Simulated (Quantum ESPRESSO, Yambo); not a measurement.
## One-shot and iterated GW across 6 crystals

How far do iterated schemes move the gap beyond G0W0, and is the step the same for all crystals?

Gaps and energies not marked as measured are computed: Yambo 5.3.0, plane waves, norm-conserving files.

The database entry behind the starting cell differs from later determinations by our own check (0.1 to 0.3 % short, probably kX units), so it need not match the best structure at ambient conditions.

**1. Method**

Loops that did not settle are left out of this table. Each loop was run until the gap settled to 0.01 to 0.02 eV. evGW0 updates the levels in G alone, evGW those in G and W, QSGW levels and orbitals. Where a scheme ran at other bands or cutoff, its change from its own G0W0 step is added to the G0W0 column.

One of the inputs, for KCl (Sylvite):

```
HF_and_locXC
gw0
dyson
ppa
em1d
rim_cut
RandQpts= 1000000
RandGvec= 1 RL
EXXRLvcs= 66 Ry
VXCRLvcs= 264 Ry
Chimod= "HARTREE"
% BndsRnXp
 1 | 99 |
%
NGsBlkXp= 9 Ry
% LongDrXp
 1 | 1 | 1 |
%
% GbndRnge
 1 | 99 |
%
DysSolver= "n"
ExtendOut
PPAPntXp= 27.21138 eV
% QPkrange
 1 | 1 | 7 | 10 |
%
```

**2. The crystals**

```csv
crystal,space group,atoms,Å³/atom,start,mesh,bands,screening cutoff (eV)
KCl (Sylvite),Fm-3m,2,31.2,PBE,4×4×4,99,122.5
CsH (Fm-3m),Fm-3m,2,32.4,PBEsol,4×4×4,49,81.6
LiBr (Fm-3m),Fm-3m,2,20.8,PBE,4×4×4,142,210.9
CaCl2 (1T monolayer),P-3m1,3,a = 4.13 Å,PBE,6×6×1,74,74.8
HfS2 (1T monolayer),P-3m1,3,a = 3.65 Å,PBE,6×6×1,98,108.8
BN (P6_3/mmc),P6_3/mmc,4,9.0,PBE,6×6×2,90,163.3
```

**3. Gaps on the mesh**

In eV.

```csv
crystal,start,G0W0,evGW0,evGW
KCl (Sylvite),5.19,8.00,8.23,9.12
CsH (Fm-3m),2.15,4.15,4.37,5.07
LiBr (Fm-3m),4.94,7.88,8.19,8.92
CaCl2 (1T monolayer),5.81,9.55,9.97,11.18
HfS2 (1T monolayer),1.33,2.98,3.28,3.87
BN (P6_3/mmc),4.31,5.64,5.83,6.34
```

**4. Differences**

```csv
treatment,crystals,mean change from G0W0 (eV),least,most,mean change (% of the gap)
evGW0,6,+0.28,+0.20,+0.42,+5
evGW,6,+1.05,+0.71,+1.63,+18
```

**5. What came out**

```json
{
  "crystals": "6",
  "nearest to G0W0": "evGW0, +0.28 eV on average",
  "farthest from G0W0": "evGW, +1.05 eV on average"
}
```

**Reading.** Against G0W0 the mean changes are +0.28 eV (evGW0) and +1.05 eV (evGW). Updating W usually weakens the screening, since the gap it sees is wider. Relative to its gap, HfS2 (1T monolayer) responds most to evGW: +0.89 eV on 2.98 eV. Vertex terms are left out. For CsH, HfS2 and LiBr: the many-body steps are scalar-relativistic: spin-orbit coupling is not in them.

Measured cost of this study's runs, whether or not they are used above, on shared hosts:

| program | run | level | formula | atoms | k-mesh | cutoff | bands | screening cutoff | frequencies | hardware | runs | wall time |
| --- | --- | --- | --- | --- | --- | --- | --- | --- | --- | --- | --- | --- |
| Quantum ESPRESSO's pw.x | SCF | PBE | BN; HfS2 | 3 to 4 | 9×9×1 to 9×9×4 | 50 Ry to 72 Ry | – | – | – | 8 MPI ranks of Arm Neoverse V1 | 2 | 4 to 6.7 s each |
| Quantum ESPRESSO's pw.x | bands at fixed density | PBE | BN; HfS2 | 3 to 4 | – | 50 Ry to 72 Ry | – | – | – | 8 MPI ranks of Arm Neoverse V1 | 2 | 2.9 to 3.9 s each |
| Quantum ESPRESSO's pw.x | states at fixed density | PBE | BN; HfS2 | 3 to 4 | 6×6×1 to 6×6×2 | 50 Ry to 72 Ry | 81 to 90 | – | – | 8 MPI ranks of Arm Neoverse V1 | 2 | 4.1 to 6.7 s each |
| Quantum ESPRESSO's pw.x | cell relaxation | PBE | HfS2 | 3 | 6×6×1 | 58 Ry | – | – | – | 8 MPI ranks of Arm Neoverse V1 | 1 | 99 s |
| Quantum ESPRESSO's pw.x | SCF | PBE | HfS2; LiBr; KCl | 2 to 3 | 9×9×1 to 6×6×6 | 50 Ry to 76 Ry | – | – | – | 4 MPI ranks of Arm Neoverse V1 | 3 | 5.2 to 8.7 s each |
| Quantum ESPRESSO's pw.x | bands at fixed density | PBE | HfS2; LiBr; KCl | 2 to 3 | – | 50 Ry to 76 Ry | – | – | – | 4 MPI ranks of Arm Neoverse V1 | 3 | 4.3 to 6.9 s each |
| Quantum ESPRESSO's pw.x | states at fixed density | PBE | HfS2; LiBr; KCl | 2 to 3 | 6×6×1 to 4×4×4 | 50 Ry to 76 Ry | 98 to 142 | – | – | 4 MPI ranks of Arm Neoverse V1 | 3 | 7 to 15 s each |
| Quantum ESPRESSO's pw.x | SCF | PBE | CaCl2 | 3 | 9×9×1 | 56 Ry | – | – | – | 4 MPI ranks of Arm Neoverse V2 | 1 | 13 s |
| Quantum ESPRESSO's pw.x | bands at fixed density | PBE | CaCl2 | 3 | – | 56 Ry | – | – | – | 4 MPI ranks of Arm Neoverse V2 | 1 | 10 s |
| Quantum ESPRESSO's pw.x | states at fixed density | PBE | CaCl2 | 3 | 6×6×1 | 56 Ry | 74 | – | – | 4 MPI ranks of Arm Neoverse V2 | 1 | 17 s |
| Quantum ESPRESSO's pw.x | cell relaxation | PBE | CaCl2 | 3 | 9×9×1 | 68 Ry | – | – | – | 4 MPI ranks of Arm Neoverse V2 | 1 | 2.9 min |
| Quantum ESPRESSO's pw.x | SCF | PBEsol | CsH | 2 | 6×6×6 | 64 Ry | – | – | – | 4 MPI ranks of Arm Neoverse V1 | 1 | 4.7 s |
| Quantum ESPRESSO's pw.x | bands at fixed density | PBEsol | CsH | 2 | – | 64 Ry | – | – | – | 4 MPI ranks of Arm Neoverse V1 | 1 | 7.2 s |
| Quantum ESPRESSO's pw.x | states at fixed density | PBEsol | CsH | 2 | 4×4×4 | 64 Ry | 49 | – | – | 4 MPI ranks of Arm Neoverse V1 | 1 | 5.2 s |

Each time is that of one step. Some steps read the files of earlier runs, which need not all be listed here.

[Logs are printed without paths, hosts, clocks, repeated set-up lines and the standing remarks that a program may print on its own settings, such as how far it seeks lower states.]

[Left out beforehand: crystals with runaway screening, known faults of the files or negative or very small gaps, and measured values struck by readers.]

[Hosts, paths, dates, database ids (printed as entryN), source tags and the programs' standing remarks are cut or masked in the printed files.]

[This study's Quantum ESPRESSO runs used version 7.5.]
